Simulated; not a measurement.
## Collinear magnetic orders of Li2MnBr4

A self-consistent run ends on one state, which hangs on the start. Several orders of Li2MnBr4 are therefore started and their energies compared.

Calculated with an electronic-structure code; PBE with U = 4 eV on Mn d; plane-wave spin-polarised DFT, collinear, default PAW files, self-consistent single point.

### Step 1. The starting structure

Symmetry: I4/mmm, No. 139, tetragonal system. The conventional cell has a = 5.520 Å, b = 5.520 Å, c = 10.977 Å, α = 90.00°, β = 90.00°, γ = 90.00°. Li has 6 Br at 2.74 to 2.76 Å nearest. Nearest to Mn lie 6 Br at 2.61 to 2.76 Å. Nearest to Br lie 1 Mn at 2.61 Å and 4 Li at 2.76 Å. Nearest to Br lie 2 Li at 2.74 Å and 2 Mn at 2.76 Å. Farther neighbours and most contacts between anions are not listed.

As a file:

```cif
data_structure
_symmetry_space_group_name_H-M 'I4/mmm'
_symmetry_Int_Tables_number 139
_cell_length_a 5.5203
_cell_length_b 5.5203
_cell_length_c 10.9772
_cell_angle_alpha 90.000
_cell_angle_beta 90.000
_cell_angle_gamma 90.000
_cell_volume 334.51
loop_
_atom_site_label
_atom_site_type_symbol
_atom_site_symmetry_multiplicity
_atom_site_Wyckoff_symbol
_atom_site_fract_x
_atom_site_fract_y
_atom_site_fract_z
_atom_site_occupancy
Li1 Li 4 d 0.00000 0.50000 0.25000 1
Mn1 Mn 2 b 0.50000 0.50000 0.00000 1
Br1 Br 4 e 0.00000 0.00000 0.26257 1
Br2 Br 4 c 0.50000 0.00000 0.00000 1
```

### Step 2. Start 1: ferro +

A self-consistent run from these starting moments shows which magnetic state they lead to.

All moments start parallel, the simplest order.

The input, input.yaml:

```yaml
crystal:
  lattice:
    - [-2.760139, 2.760139, 5.488623]
    - [2.760139, -2.760139, 5.488623]
    - [2.760139, 2.760139, -5.488623]
  atoms:
    - { symbol: Li, position: [0.75, 0.25, 0.5] }
    - { symbol: Li, position: [0.25, 0.75, 0.5] }
    - { symbol: Mn, position: [0.5, 0.5, 0.0], spin: 4.5 }
    - { symbol: Br, position: [0.262574, 0.262574, 0.0] }
    - { symbol: Br, position: [0.737426, 0.737426, 0.0] }
    - { symbol: Br, position: [0.0, 0.5, 0.5] }
    - { symbol: Br, position: [0.5, 0.0, 0.5] }
magnetization:
  spin_polarized: true
kpoints:
  mp_grid: { grid: [8, 8, 8] }
hamiltonian:
  xc: pbe
  hubbard:
    sites: [{ species: Mn, l: d, u_eff: 4.0 }]
    projectors: ortho-atomic
scf:
  occupations: { method: fermi_dirac, width: 0.1 }
checkpoint:
  write: ground.run
  compress: false
  write_wavefunctions: false
  write_every: 100000
```

Launch:

```console
$ dft run input.yaml --threads 4 --pin off --max-ram 8192MiB --backend cpu --events-out ev --progress --plain --runs-dir out
```

Numbers of over 12 decimals in the logs are rounded to 6 here.

What it wrote:

```text
Engine: dft, aarch64-unknown-linux-gnu
Pseudopotentials: kind: paw
Pseudopotential: Li, paw, valence charge 3, recommended cutoff 420 eV (normal), Li.paw
Pseudopotential: Mn, paw, valence charge 15, recommended cutoff 420 eV (normal), Mn.paw
Pseudopotential: Br, paw, valence charge 7, recommended cutoff 420 eV (normal), Br.paw
Functional definition: PBE
  parameter kappa = 0.804
  parameter beta = 0.066725
  exchange = pbe_x(kappa = kappa, mu = beta*pi^2/3)
  correlation = pbe_c(beta = beta)
Crystal: 7 atoms, lattice volume = 167.257 Å³
Basis set: ecut = 420 eV, 3243 PW (Γ)
Bands: 34, of which v1, the nominal top of the filled ones, is band 25 counted from 1 (24 counted from 0)
Symmetry: 16 space group operations
Space group: I4/mmm (ITA 139), of the structure as read, at distance tolerance 5.5e-5 Å
Magnetic group: BNS 139.531 (UNI 1191), of the structure as read, at distance tolerance 5.5e-5 Å
k-points: 59 of 512
Non-local potential: Li, projectors of the file, l = 0: 3, l = 1: 2, l = 2: 1
Non-local potential: Mn, projectors of the file, l = 0: 3, l = 1: 2, l = 2: 3, l = 3: 1
Non-local potential: Br, projectors of the file, l = 0: 2, l = 1: 2, l = 2: 2
PAW form: soft (Blöchl's): semilocal exchange-correlation on the pseudo side does not see the compensation charge
PAW one-centre angular grid: Li, 110 points (default); XC on 64 Gauss nodes
PAW one-centre angular grid: Mn, 590 points (default); XC on 64 Gauss nodes
PAW one-centre angular grid: Br, 110 points (default); XC on 64 Gauss nodes
Initial density: superposition of atomic densities (chi_scale 0.1, normalization cell, long waves kept (reshape's long-wave potential 0.03 eV rms))
Starting moments: Σ|m| = 4.5 μB on 1 of 7 sites
Initial wavefunctions: pseudopotential atomic-orbital guess
Functional: x = pbe(κ = 0.804, μ = 0.219515), c = pbe(β = 0.066725)
SCF iter   1: F=—  HF=-15462.318863 eV  |F-HF|=—  |Δ(HF+E_count)|=         —  Δρ=2.81e-1 (↑6.59e-2 ↓2.81e-1)  dr2=2.51e2  dr2_m=1.88e1  M=0.765 μB ∫|m|=0.794 μB  β_m=0.30  ethr=3.10e-3  ⟨swp⟩=9.2  Hψ=21066  notcnv=0  defer=12
preconditioner: auto → Kerker (q_TF=auto, 2.223 Å⁻¹)  [metal: Δε(μ)=0.004 eV  Ē_g=10.494 eV  σ=0.100 eV  W_gap=0.01  n_scr=30 (ndim 8)  ℏωp=17.5 eV  f_vac=0.011  D(μ)=8.61/eV (n_scr^D=68)]
spin=Collinear: Kerker preconditioning applied to the charge; magnetization (m = ρ↑ − ρ↓) channel mixes plain (no charge-response kernel on spin).
SCF iter   2: F=—  HF=-15450.810554 eV  |F-HF|=—  |Δ(HF+E_count)|=    1.15e1  Δρ=7.49e-2 (↑4.11e-2 ↓7.49e-2)  dr2=1.22e1  dr2_m=1.21e0  M=5.000 μB ∫|m|=5.004 μB  β_m=1.00  ethr=3.10e-3  ⟨swp⟩=5.4  Hψ=12654  notcnv=0  defer=256
preconditioner: auto → Resta (q_TF=auto, 2.223 Å⁻¹)  ε∞=3.6  [insulator: Δε(μ)=1.033 eV  Ē_g=10.838 eV  σ=0.100 eV  W_gap=0.98  n_scr=30 (ndim 8)  ℏωp=17.5 eV  f_vac=0.005  D(μ)=0.00/eV (n_scr^D=0)  ε∞_Penn≈3.6]
spin=Collinear: Resta preconditioning applied to the charge; magnetization (m = ρ↑ − ρ↓) channel mixes plain (no charge-response kernel on spin).
SCF iter   3: F=—  HF=-15448.447558 eV  |F-HF|=—  |Δ(HF+E_count)|=    2.36e0  Δρ=3.65e-2 (↑1.87e-2 ↓3.65e-2)  dr2=3.57e0  dr2_m=1.50e-1  M=5.000 μB ∫|m|=5.028 μB  β_m=1.00  ethr=3.10e-3  ⟨swp⟩=4.4  Hψ=10369  notcnv=0  defer=158
SCF iter   4: F=—  HF=-15447.886004 eV  |F-HF|=—  |Δ(HF+E_count)|=   5.62e-1  Δρ=1.25e-2 (↑7.50e-3 ↓1.25e-2)  dr2=2.74e-1  dr2_m=1.21e-1  M=5.000 μB ∫|m|=5.022 μB  β_m=0.30  ethr=3.10e-3  ⟨swp⟩=3.3  Hψ=9162  notcnv=0  defer=244
Mixer restart at iter 4: flushing history
spin-set hold released at iteration 4 (site moments contracting): the magnetisation degrees of freedom join the quasi-Newton model from the next iteration; the mixer history was flushed
SCF iter   5: F=—  HF=-15448.235952 eV  |F-HF|=—  |Δ(HF+E_count)|=   3.50e-1  Δρ=8.97e-3 (↑6.91e-3 ↓8.97e-3)  dr2=1.27e-1  dr2_m=7.98e-2  M=5.000 μB ∫|m|=5.020 μB  β_m=0.65  ethr=5.60e-4  ⟨swp⟩=2.4  Hψ=5910  notcnv=0  defer=255
SCF iter   6: F=—  HF=-15448.613009 eV  |F-HF|=—  |Δ(HF+E_count)|=   3.77e-1  Δρ=1.63e-3 (↑9.53e-4 ↓1.63e-3)  dr2=8.60e-3  dr2_m=2.20e-4  M=5.000 μB ∫|m|=5.019 μB  β_m=0.62  ethr=2.58e-4  ⟨swp⟩=2.8  Hψ=8377  notcnv=0  defer=265
SCF iter   7: F=—  HF=-15448.611799 eV  |F-HF|=—  |Δ(HF+E_count)|=   1.21e-3  Δρ=6.87e-4 (↑6.87e-4 ↓3.83e-4)  dr2=1.02e-3  dr2_m=2.83e-4  M=5.000 μB ∫|m|=5.019 μB  β_m=0.76  ethr=1.75e-5  ⟨swp⟩=2.2  Hψ=7619  notcnv=0  defer=264
SCF iter   8: F=—  HF=-15448.612470 eV  |F-HF|=—  |Δ(HF+E_count)|=   6.71e-4  Δρ=1.02e-4 (↑1.02e-4 ↓1.02e-4)  dr2=1.38e-4  dr2_m=3.37e-7  M=5.000 μB ∫|m|=5.019 μB  β_m=0.88  ethr=2.08e-6  ⟨swp⟩=2.0  Hψ=6388  notcnv=0  defer=264
SCF iter   9: F=—  HF=-15448.612605 eV  |F-HF|=—  |Δ(HF+E_count)|=   1.35e-4  Δρ=3.20e-5 (↑3.20e-5 ↓2.89e-5)  dr2=1.43e-5  dr2_m=3.24e-8  M=5.000 μB ∫|m|=5.018 μB  β_m=0.94  ethr=2.82e-7  ⟨swp⟩=2.0  Hψ=5170  notcnv=0  defer=264
SCF iter  10: F=—  HF=-15448.612621 eV  |F-HF|=—  |Δ(HF+E_count)|=   1.58e-5  Δρ=8.36e-6 (↑8.36e-6 ↓7.66e-6)  dr2=7.30e-7  dr2_m=2.82e-9  M=5.000 μB ∫|m|=5.018 μB  β_m=0.97  ethr=2.91e-8  ⟨swp⟩=2.0  Hψ=5557  notcnv=0  defer=267
SCF iter  11: F=-15448.612621 eV  HF=-15448.612621 eV  |F-HF|=5.67e-8  |Δ(HF+E_count)|=   7.61e-7  Δρ=2.41e-6 (↑2.41e-6 ↓2.11e-6)  dr2=5.36e-8  dr2_m=3.62e-10  M=5.000 μB ∫|m|=5.018 μB  ethr=2.04e-10  ⟨swp⟩=11.8  Hψ=18070  notcnv=0
SCF 1 converged in 11 iterations: F = -15448.612621 eV  dr2 = 5.36e-8
  greatest PAW one-centre occupation: 1.003 electrons in one spin orbital (limit 2), on the Mn atom at site 2 (counted from 0), in its partial waves of l = 1
SCF converged after 11 iterations
Magnetization: 5.0000 μB (27.0000 up, 22.0000 down)
Absolute magnetization: 5.0186 μB (∫|ρ↑−ρ↓|, with the PAW one-centre terms)
Spin contamination: 0.0116 ħ² per cell (⟨S²⟩ above its minimum at these occupations)
Per-site moments (μB) at R_I (Å): [(0.00175976, 1.13202849375), (0.00175976, 1.13202849375), (4.528312, 1.075092), (0.014363, 1.075092), (0.014363, 1.075092), (0.031450, 1.13202849375), (0.031450, 1.13202849375)]
Free energy (F): -15448.612621 eV
Harris-Foulkes:  -15448.612621 eV  (|F-HF|=5.67e-8)
Internal energy: -15448.612621 eV  (E = F + TS)
E sigma→0 (E₀):  -15448.612621 eV
Entropy (-TS):   -0.000000 eV (-0.000 meV/atom)
Fermi energy:    4.955193 eV
--- Per-component energies (eV) ---
  E_band       = -642.807551
  E_kinetic    = 874.324362
  E_local      = -4284.368657  (includes V_loc(G=0)·N_el)
  E_nonlocal   = 469.038958
  E_hartree    = 1636.698679
  E_xc         = -1190.537704
  E_vxc        = -583.791686  (∫ρ·V_xc dr)
  E_hubbard    = 0.503692  (on-site DFT+U / exact-exchange correction)
  E_vhub       = -9.485406  (the Hubbard potential's part of the band-sum identity)
  E_paw        = -10336.293290  (= ΣΔE_a)
  E_vpaw       = -381.924998  (= ΣTr[D̂ρ^β])
  E_aug_tail   = 0.000019  (compensation charges beyond the density's cutoff)
  E_ewald      = -2617.978681
  E_smearing   = -0.000000  (= −TS)
  E_closure    = 0.000000  (closes the sum)
  Σ components = -15448.612621   (vs F -15448.612621, Δ=0.00e0)
Occupation matrices written to <dir>
```

It took 18 s on 4 threads of Arm Neoverse V1, shared host; peak memory 1 GiB; 57 s of CPU time.

Site moment by atom:

```csv
atom,site moment (μB)
Li1,0.00
Li2,0.00
Mn3,4.53
Br4,0.01
Br5,0.01
Br6,0.03
Br7,0.03
```

The run ends ferromagnetic, with moments up to 4.53 μB.

### Step 3. Start 2: antiferro q=(0,0,1/2) +−

Wavevectors q are in fractions of the reciprocal vectors of the first cell as typed.

Opposed moments come next; the k mesh has the same density, so that energies compare.

The shells start from the occupation matrices of the lowest run so far, in the hope that the orders share one orbital state.

The cell is doubled to 14 atoms to hold this order.

The input, input.yaml:

```yaml
crystal:
  lattice:
    - [-2.760139, 2.760139, 5.488623]
    - [2.760139, -2.760139, 5.488623]
    - [5.520278, 5.520278, -10.977246]
  atoms:
    - { symbol: Li, position: [0.75, 0.25, 0.25] }
    - { symbol: Li, position: [0.75, 0.25, 0.75] }
    - { symbol: Li, position: [0.25, 0.75, 0.25] }
    - { symbol: Li, position: [0.25, 0.75, 0.75] }
    - { symbol: Mn, position: [0.5, 0.5, 0.0], spin: 4.5 }
    - { symbol: Mn, position: [0.5, 0.5, 0.5], spin: -4.5 }
    - { symbol: Br, position: [0.262574, 0.262574, 0.0] }
    - { symbol: Br, position: [0.262574, 0.262574, 0.5] }
    - { symbol: Br, position: [0.737426, 0.737426, 0.0] }
    - { symbol: Br, position: [0.737426, 0.737426, 0.5] }
    - { symbol: Br, position: [0.0, 0.5, 0.25] }
    - { symbol: Br, position: [0.0, 0.5, 0.75] }
    - { symbol: Br, position: [0.5, 0.0, 0.25] }
    - { symbol: Br, position: [0.5, 0.0, 0.75] }
magnetization:
  spin_polarized: true
kpoints:
  mp_grid: { grid: [8, 8, 4] }
hamiltonian:
  xc: pbe
  hubbard:
    occupation_matrices:
      a2_more:
        matrix:
          - [0.9945, 0.0, 0.0, 0.0, 0.0]
          - [0.0, 0.998, 0.0, 0.0, 0.0]
          - [0.0, 0.0, 0.998, 0.0, 0.0]
          - [0.0, 0.0, 0.0, 0.9955, 0.0]
          - [0.0, 0.0, 0.0, 0.0, 0.998]
      a2_less:
        matrix:
          - [0.1146, 0.0, 0.0, 0.0, 0.0]
          - [0.0, 0.0231, 0.0, 0.0, 0.0]
          - [0.0, 0.0, 0.0231, 0.0, 0.0]
          - [0.0, 0.0, 0.0, 0.0759, 0.0]
          - [0.0, 0.0, 0.0, 0.0, 0.0228]
    sites:
      - { site: 4, l: d, u_eff: 4.0, starting_ns: [{ spin: up, occupation_matrix: a2_more }, { spin: down, occupation_matrix: a2_less }] }
      - { site: 5, l: d, u_eff: 4.0, starting_ns: [{ spin: up, occupation_matrix: a2_less }, { spin: down, occupation_matrix: a2_more }] }
    projectors: ortho-atomic
scf:
  occupations: { method: fermi_dirac, width: 0.1 }
  lower_state_search: "off"
checkpoint:
  write: ground.run
  compress: false
  write_wavefunctions: false
  write_every: 100000
```

What it wrote:

```text
[...]
Crystal: 14 atoms, lattice volume = 334.515 Å³
Basis set: ecut = 420 eV, 6501 PW (Γ)
Bands: 68, of which v1, the nominal top of the filled ones, is band 49 counted from 1 (48 counted from 0)
Symmetry: 8 space group operations
[...]
k-points: 55 of 256
[...]
Starting moments: Σ|m| = 9 μB on 2 of 14 sites
Starting magnetic order: antiferromagnet; a translation exchanges its spin sublattices: spin-degenerate at every k-point
[...]
SCF iter   1: F=—  HF=-30924.604295 eV  |F-HF|=—  |Δ(HF+E_count)|=         —  Δρ=2.04e-1 (↑2.04e-1 ↓2.04e-1)  dr2=5.03e2  dr2_m=3.81e1  M=0.000 μB ∫|m|=1.176 μB  β_m=0.30  ethr=3.10e-3  ⟨swp⟩=8.0  Hψ=17516  notcnv=0  defer=251
[...]
SCF iter  11: F=-30897.264596 eV  HF=-30897.264596 eV  |F-HF|=5.42e-8  |Δ(HF+E_count)|=   1.20e-6  Δρ=2.30e-6 (↑2.30e-6 ↓2.30e-6)  dr2=8.00e-8  dr2_m=1.04e-9  M=0.000 μB ∫|m|=9.809 μB  ethr=1.02e-10  ⟨swp⟩=15.7  Hψ=24575  notcnv=0
SCF 1 converged in 11 iterations: F = -30897.264596 eV  dr2 = 8.00e-8
[...]
SCF converged after 11 iterations
Magnetization: 0.0000 μB (49.0000 up, 49.0000 down)
Absolute magnetization: 9.8105 μB (∫|ρ↑−ρ↓|, with the PAW one-centre terms)
[...]
Per-site moments (μB) at R_I (Å): [(5.046918812971449e-17, 1.13202849375), (-8.737678175628052e-18, 1.132028), (-5.24717723852743e-17, 1.13202849375), (8.949323243794072e-18, 1.132028), (4.497656, 1.075092), (-4.497656, 1.075092), (0.00863026, 1.075092), (-0.00863026, 1.075092), (0.00863026, 1.075092), (-0.00863026, 1.075092), (-4.267201364448445e-17, 1.13202849375), (4.533935732070193e-17, 1.132028), (-6.918581036115991e-17, 1.13202849375), (7.185315403737745e-17, 1.132028)]
Free energy (F): -30897.264596 eV
[...]
Internal energy: -30897.264596 eV  (E = F + TS)
E sigma→0 (E₀):  -30897.264596 eV
Entropy (-TS):   -0.000000 eV (-0.000 meV/atom)
Fermi energy:    4.878327 eV
[...]
--- Specified on-site occupations, and those of the state reported ---
  electrons in the specified blocks: 10.4870 specified, 10.5233 found
  site 4 (l=d) ↓: largest change of an orbital's occupation 0.0114; electrons 0.2595 specified, 0.2760 found; spectral distance 0.0124
  site 5 (l=d) ↑: largest change of an orbital's occupation 0.0114; electrons 0.2595 specified, 0.2760 found; spectral distance 0.0124
[...]
Occupation matrices written to <dir>
```

Run time: 39 s. Hardware: 4 threads; peak memory 2.3 GiB.

Site moment by atom:

```csv
atom,site moment (μB)
Li1,0.00
Li2,0.00
Li3,0.00
Li4,0.00
Mn5,4.50
Mn6,-4.50
Br7,0.01
Br8,-0.01
Br9,0.01
Br10,-0.01
Br11,0.00
Br12,0.00
Br13,0.00
Br14,0.00
```

The run ends antiferromagnetic, with moments up to 4.50 μB, 2.81 meV an atom below the first run in free energy.

(Part 1 of 2 ends here.)

[Logs and program files are shortened in this print: banners, set-up blocks, solver, clock and traceback lines can be left out without a mark of their own.]

[Logs are printed without paths, hosts, clocks, repeated set-up lines and the standing remarks that a program may print on its own settings, such as how far it seeks lower states.]

[Hosts, paths, dates, database ids (printed as entryN), source tags and the programs' standing remarks are cut or masked in the printed files.]

[Where a cell is said to come from a database of computed structures, the database is the Materials Project.]
